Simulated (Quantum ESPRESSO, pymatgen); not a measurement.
# MnO2 (Pyrolusite): a ladder of relaxations against experiment

The experiment: a structure determination of MnO2 (Pyrolusite) (doi:10.1143/JPSJ.30.1311, 1971; from the Crystallography Open Database) gives coordinates of symmetry P4_2/mnm and, in the standard setting, a = 4.3960 Å, c = 2.8710 Å; the temperature isn't stated. Of 5 other database entries left by a screen for date, conditions and known doubts (one for each paper, copies merged, outliers from papers on other subjects dropped), 4 agree within 0.3 % on the edges; their volumes differ by -0.6 to +0.6 %. The database also has entries of this formula in Pnma, Cmmm and C2/m, which weren't examined. The runs start from another database entry of the same phase, one of these (a = 4.4041 Å, c = 2.8765 Å). The calculations give a static lattice, without the thermal and zero-point expansion that the measured cell holds, so a cell somewhat smaller than measured can be the better one. Measured, MnO2 (Pyrolusite) is antiferromagnetic below 92.7 K (arxiv:2401.02109), and the spin runs start from parallel moments. How near does each level of theory come, and at what cost?

Calculated with Quantum ESPRESSO 7.5; plane-wave DFT, scalar-relativistic, without spin-orbit coupling; levels PBE, LDA, PBE+U, rVV10, rev-vdW-DF2 and PBE-D3(BJ), program as each step says.

Report form: the programs' logs are mostly left out.

## Step 1: Set-up

It takes space group P4_2/mnm (No. 136, tetragonal). Conventional cell: a = 4.404 Å, b = 4.404 Å, c = 2.877 Å, α = 90.00°, β = 90.00°, γ = 90.00°. Nearest to Mn lie 6 O at 1.88 to 1.90 Å. Nearest to O lie 3 Mn at 1.88 to 1.90 Å. Farther neighbours and most contacts between anions are not listed.

## Step 2: PBE, the base run (Quantum ESPRESSO, GBRV 1.5 ultrasoft)

PBE is the base level; it sets the cell against which the other runs are read. The cutoff is 544 eV.

File pw.in:

```
&control
  calculation = 'vc-relax'
  pseudo_dir = './'
  outdir = './tmp'
  disk_io = 'none'
  tstress = .true.
  tprnfor = .true.
  forc_conv_thr = 3.89e-04
  etot_conv_thr = 1.0e-4
  nstep = 60
/
&system
  ibrav = 0
  nat = 6
  ntyp = 2
  ecutwfc = 40
  ecutrho = 240
  occupations = 'smearing'
  smearing = 'fd'
  degauss = 0.00367
  nspin = 2
  starting_magnetization(1) = 0.60
/
&electrons
  conv_thr = 3.0e-08
  mixing_beta = 0.4
  electron_maxstep = 120
/
&ions
/
&cell
  press_conv_thr = 0.15
/
ATOMIC_SPECIES
  Mn 54.938 mn_pbe_v1.5.uspp.F.UPF
  O 15.999 o_pbe_v1.2.uspp.F.UPF
CELL_PARAMETERS angstrom
  4.40410000 0.00000000 0.00000000
  0.00000000 4.40410000 0.00000000
  0.00000000 0.00000000 2.87650000
ATOMIC_POSITIONS crystal
  Mn 0.00000000 0.00000000 0.00000000
  Mn 0.50000000 0.50000000 0.50000000
  O 0.30460000 0.30460000 0.00000000
  O 0.19540000 0.80460000 0.50000000
  O 0.69540000 0.69540000 0.00000000
  O 0.80460000 0.19540000 0.50000000
K_POINTS automatic
  6 6 9 0 0 0
```

Launch:

```sh
$ OMP_NUM_THREADS=1 mpirun -n 4 pw.x -nk 4 -in pw.in > pw.x.log
```

It took 3.5 min on 4 MPI ranks of Arm Neoverse V1, shared host; peak memory 0.41 GiB.

The steps of the relaxation:

| step | energy less that of the first step (eV) | largest force (eV/Å) | volume (Å³) |
| --- | --- | --- | --- |
| 1 | 0.0000 | 0.0667 | 55.79 |
| 2 | -0.0225 | 0.1304 | 57.36 |
| 3 | -0.0255 | 0.0473 | 57.16 |
| 4 | -0.0260 | 0.0033 | 57.16 |
| 5 | -0.0260 | 0.0038 | 57.18 |
| 6 | -0.0260 | 0.0020 | 57.19 |
| 7 | -0.0260 | 0.0005 | 57.18 |
| 8 | -0.0266 | 0.0007 | 57.18 |

```csv
"conventional cell, symmetrised",before,after,change
a (Å),4.404,4.455,+1.2 %
b (Å),4.404,4.455,+1.2 %
c (Å),2.877,2.881,+0.1 %
volume (Å³/atom),9.30,9.53,+2.5 %
```

Final coordinates:

```cif
data_structure
_symmetry_space_group_name_H-M 'P 1'
_symmetry_Int_Tables_number 1
_cell_length_a 4.4554
_cell_length_b 4.4554
_cell_length_c 2.8807
_cell_angle_alpha 90.000
_cell_angle_beta 90.000
_cell_angle_gamma 90.000
_cell_volume 57.18
loop_
_atom_site_label
_atom_site_type_symbol
_atom_site_fract_x
_atom_site_fract_y
_atom_site_fract_z
_atom_site_occupancy
Mn1 Mn 0.00000 0.00000 0.00000 1
Mn2 Mn 0.50000 0.50000 0.50000 1
O3 O 0.30546 0.30546 0.00000 1
O4 O 0.19454 0.80546 0.50000 1
O5 O 0.69454 0.69454 0.00000 1
O6 O 0.80546 0.19454 0.50000 1
```

Quantum ESPRESSO ends a cell relaxation with one calculation on a basis chosen anew, whose energy isn't comparable with those of the walk. The program keeps the symmetry of the start, so no distortion to lower symmetry was tested.

Conventional cell: a = 4.4554 Å (+1.35 %), c = 2.8807 Å (+0.34 %); volume 9.531 Å³ an atom; total moment 6.00 μB a primitive cell.

PBE: volume error +3.1 %. Part of it may come from the ferromagnetic order that the start imposes.

## Step 3: LDA

The local density approximation comes next; it usually gives cells that are too small.

Edit pw.in of step 2 so:

```diff
@@ -34,4 +34,4 @@
 ATOMIC_SPECIES
-  Mn 54.938 mn_pbe_v1.5.uspp.F.UPF
-  O 15.999 o_pbe_v1.2.uspp.F.UPF
+  Mn 54.938 mn_lda_v1.5.uspp.F.UPF
+  O 15.999 o_lda_v1.2.uspp.F.UPF
 CELL_PARAMETERS angstrom
```

The job ended after 3.5 min (4 MPI ranks; peak memory 0.41 GiB; 14 min of CPU time).

Conventional cell: a = 4.3537 Å (-0.96 %), c = 2.7799 Å (-3.17 %); volume 8.782 Å³ an atom; total moment 4.92 μB a primitive cell.

LDA: volume error -5.0 %, against +3.1 % for PBE; the edges move by 3.50 % at most. The moment changes too, from 6.00 to 4.92 μB, and moment and volume are coupled.

## Step 4: PBE+U (Mn 3.9 eV)

A Hubbard U localises the open shell, which usually raises moments and volume.

Edit pw.in of step 3 so:

```diff
@@ -34,4 +34,4 @@
 ATOMIC_SPECIES
-  Mn 54.938 mn_lda_v1.5.uspp.F.UPF
-  O 15.999 o_lda_v1.2.uspp.F.UPF
+  Mn 54.938 mn_pbe_v1.5.uspp.F.UPF
+  O 15.999 o_pbe_v1.2.uspp.F.UPF
 CELL_PARAMETERS angstrom
@@ -49 +49,3 @@
   6 6 9 0 0 0
+HUBBARD ortho-atomic
+  U Mn-3d 3.9
```

Elapsed: 4.8 min, on 4 MPI ranks; peak memory 0.47 GiB.

Conventional cell: a = 4.4704 Å (+1.69 %), c = 2.9607 Å (+3.13 %); volume 9.861 Å³ an atom; total moment 6.05 μB a primitive cell.

PBE+U (Mn 3.9 eV): volume error +6.6 %, against +3.1 % for PBE; the edges move by 2.78 % at most.

## Step 5: rVV10

rVV10 joins a stiff exchange to a nonlocal correlation term; it runs on the PBE potentials.

Edit pw.in of step 4 so:

```diff
@@ -20,2 +20,3 @@
   degauss = 0.00367
+  input_dft = 'rvv10'
   nspin = 2
@@ -49,3 +50 @@
   6 6 9 0 0 0
-HUBBARD ortho-atomic
-  U Mn-3d 3.9
```

It took 3.6 min on 4 MPI ranks; peak memory 0.54 GiB; 14 min of CPU time.

Conventional cell: a = 4.4641 Å (+1.55 %), c = 2.9005 Å (+1.03 %); volume 9.634 Å³ an atom; total moment 6.00 μB a primitive cell.

rVV10: volume error +4.2 %, against +3.1 % for PBE; the edges move by 0.69 % at most.

## Step 6: rev-vdW-DF2

rev-vdW-DF2 pairs the second vdW-DF kernel with a softer exchange; it runs on the PBE potentials.

Edit pw.in of step 5 so:

```diff
@@ -20,3 +20,3 @@
   degauss = 0.00367
-  input_dft = 'rvv10'
+  input_dft = 'vdw-df2-b86r'
   nspin = 2
```

Wall time 3.4 min (4 MPI ranks); peak memory 0.56 GiB; 13 min of CPU time.

Conventional cell: a = 4.4289 Å (+0.75 %), c = 2.8680 Å (-0.10 %); volume 9.376 Å³ an atom; total moment 5.99 μB a primitive cell.

rev-vdW-DF2: volume error +1.4 %, against +3.1 % for PBE; the edges move by 0.60 % at most.

## Step 7: PBE (QE, PseudoDojo)

Quantum ESPRESSO runs PBE again with another set of potentials, PseudoDojo 0.4.1 norm-conserving, and a cutoff of 1143 eV that wasn't tested.

Edit pw.in of step 6 so:

```diff
@@ -15,4 +15,4 @@
   ntyp = 2
-  ecutwfc = 40
-  ecutrho = 240
+  ecutwfc = 84
+  ecutrho = 336
   occupations = 'smearing'
@@ -20,3 +20,2 @@
   degauss = 0.00367
-  input_dft = 'vdw-df2-b86r'
   nspin = 2
@@ -35,4 +34,4 @@
 ATOMIC_SPECIES
-  Mn 54.938 mn_pbe_v1.5.uspp.F.UPF
-  O 15.999 o_pbe_v1.2.uspp.F.UPF
+  Mn 54.938 Mn.upf
+  O 15.999 O.upf
 CELL_PARAMETERS angstrom
```

The job ended after 7.2 min (4 MPI ranks; peak memory 0.58 GiB).

Conventional cell: a = 4.4310 Å (+0.80 %), c = 2.8762 Å (+0.18 %); volume 9.412 Å³ an atom; total moment 6.00 μB a primitive cell.

PBE (QE, PseudoDojo): volume error +1.8 %, against +3.1 % for PBE; the edges move by 0.55 % at most; the session doesn't test why.

## Step 8: PBE-D3(BJ)

Semilocal functionals miss long-range dispersion, so an attractive term is added, which should shrink the cell.

Edit pw.in of step 7 so:

```diff
@@ -15,4 +15,4 @@
   ntyp = 2
-  ecutwfc = 84
-  ecutrho = 336
+  ecutwfc = 40
+  ecutrho = 240
   occupations = 'smearing'
@@ -20,2 +20,5 @@
   degauss = 0.00367
+  vdw_corr = 'dft-d3'
+  dftd3_version = 4
+  dftd3_threebody = .false.
   nspin = 2
@@ -34,4 +37,4 @@
 ATOMIC_SPECIES
-  Mn 54.938 Mn.upf
-  O 15.999 O.upf
+  Mn 54.938 mn_pbe_v1.5.uspp.F.UPF
+  O 15.999 o_pbe_v1.2.uspp.F.UPF
 CELL_PARAMETERS angstrom
```

The job ended after 3.2 min (4 MPI ranks; peak memory 0.44 GiB; 13 min of CPU time).

Conventional cell: a = 4.4344 Å (+0.87 %), c = 2.8724 Å (+0.05 %); volume 9.414 Å³ an atom; total moment 6.00 μB a primitive cell.

PBE-D3(BJ): volume error +1.8 %, against +3.1 % for PBE; the edges move by 0.47 % at most.

## Step 9: Side by side

```csv
run,Δa (%),Δc (%),c/a,ΔV (%),largest atom shift from the start (Å),wall time
PBE,+1.35,+0.34,0.6466,+3.1,0.005,3.5 min
LDA,-0.96,-3.17,0.6385,-5.0,0.010,3.5 min
PBE+U (Mn 3.9 eV),+1.69,+3.13,0.6623,+6.6,0.009,4.8 min
rVV10,+1.55,+1.03,0.6498,+4.2,0.003,3.6 min
rev-vdW-DF2,+0.75,-0.10,0.6476,+1.4,0.002,3.4 min
"PBE (QE, PseudoDojo)",+0.80,+0.18,0.6491,+1.8,0.005,7.2 min
PBE-D3(BJ),+0.87,+0.05,0.6478,+1.8,0.003,3.2 min
```

The measured c/a is 0.6531. Shifts are changes of fractional coordinates times the final cell. Quantum ESPRESSO times are on 4 MPI ranks of Arm Neoverse V1, shared host.

## Step 10: Summary of results

| Property | Result |
| --- | --- |
| measured volume | 9.247 Å³ an atom |
| range over the levels shown, base settings | -5.0 to +6.6 % |
| a, rev-vdW-DF2 | 4.4289 Å (measured 4.3960 Å) |
| c, rev-vdW-DF2 | 2.8680 Å (measured 2.8710 Å) |

What this shows: Among the levels shown here at base settings, second runs of a level in another program or with other potentials apart, nearest the measured volume is rev-vdW-DF2 (+1.4 %) and furthest PBE+U (Mn 3.9 eV) (+6.6 %). Thermal and zero-point motion add to the measured volume, from a few tenths of a percent in stiff or open networks to a few percent in soft salts, soft metals and crystals of the lightest elements, and a static lattice lacks it, so the fair target lies somewhat below the measured value, by an amount that wasn't calculated. The other entries differ from the reference by up to 0.6 % in volume. The order among levels that lie close together is therefore not settled, and convergence was looked at for the base level at most. LDA and PBE bracket the measured volume, as they mostly do. Dispersion changes the volume by -1.3 points in PBE-D3(BJ). PBE (QE, PseudoDojo) lands -1.3 points from the PBE run with GBRV potentials (single edges by up to 0.6 %); the session doesn't test why. The U moves the volume by +3.6 points, the total moment from 6.00 to 6.05 μB and the absolute one from 6.23 to 7.44 μB; what a given U does depends on the projectors. Measured, MnO2 (Pyrolusite) is antiferromagnetic below 92.7 K (arxiv:2401.02109), so the room-temperature cell is that of the paramagnetic state. The ferromagnetic start is therefore the wrong order, and the errors mix the functional with it. Among the Quantum ESPRESSO levels shown, wall times run from 3.2 min (PBE-D3(BJ)) to 4.8 min (PBE+U (Mn 3.9 eV)); they depend on the number of relaxation steps and on a shared host as well as on the functional. The series held 10 more runs that this account leaves out, of which 2 used unsound settings on purpose. Further levels at base settings are among them, so «nearest», «furthest» and the ranges hold for the levels shown alone.

[Logs are printed without paths, hosts, clocks, repeated set-up lines and the standing remarks that a program may print on its own settings, such as how far it seeks lower states.]

[Hosts, paths, dates, database ids (printed as entryN), source tags and the programs' standing remarks are cut or masked in the printed files.]

[Quantum ESPRESSO's closing line is left out.]
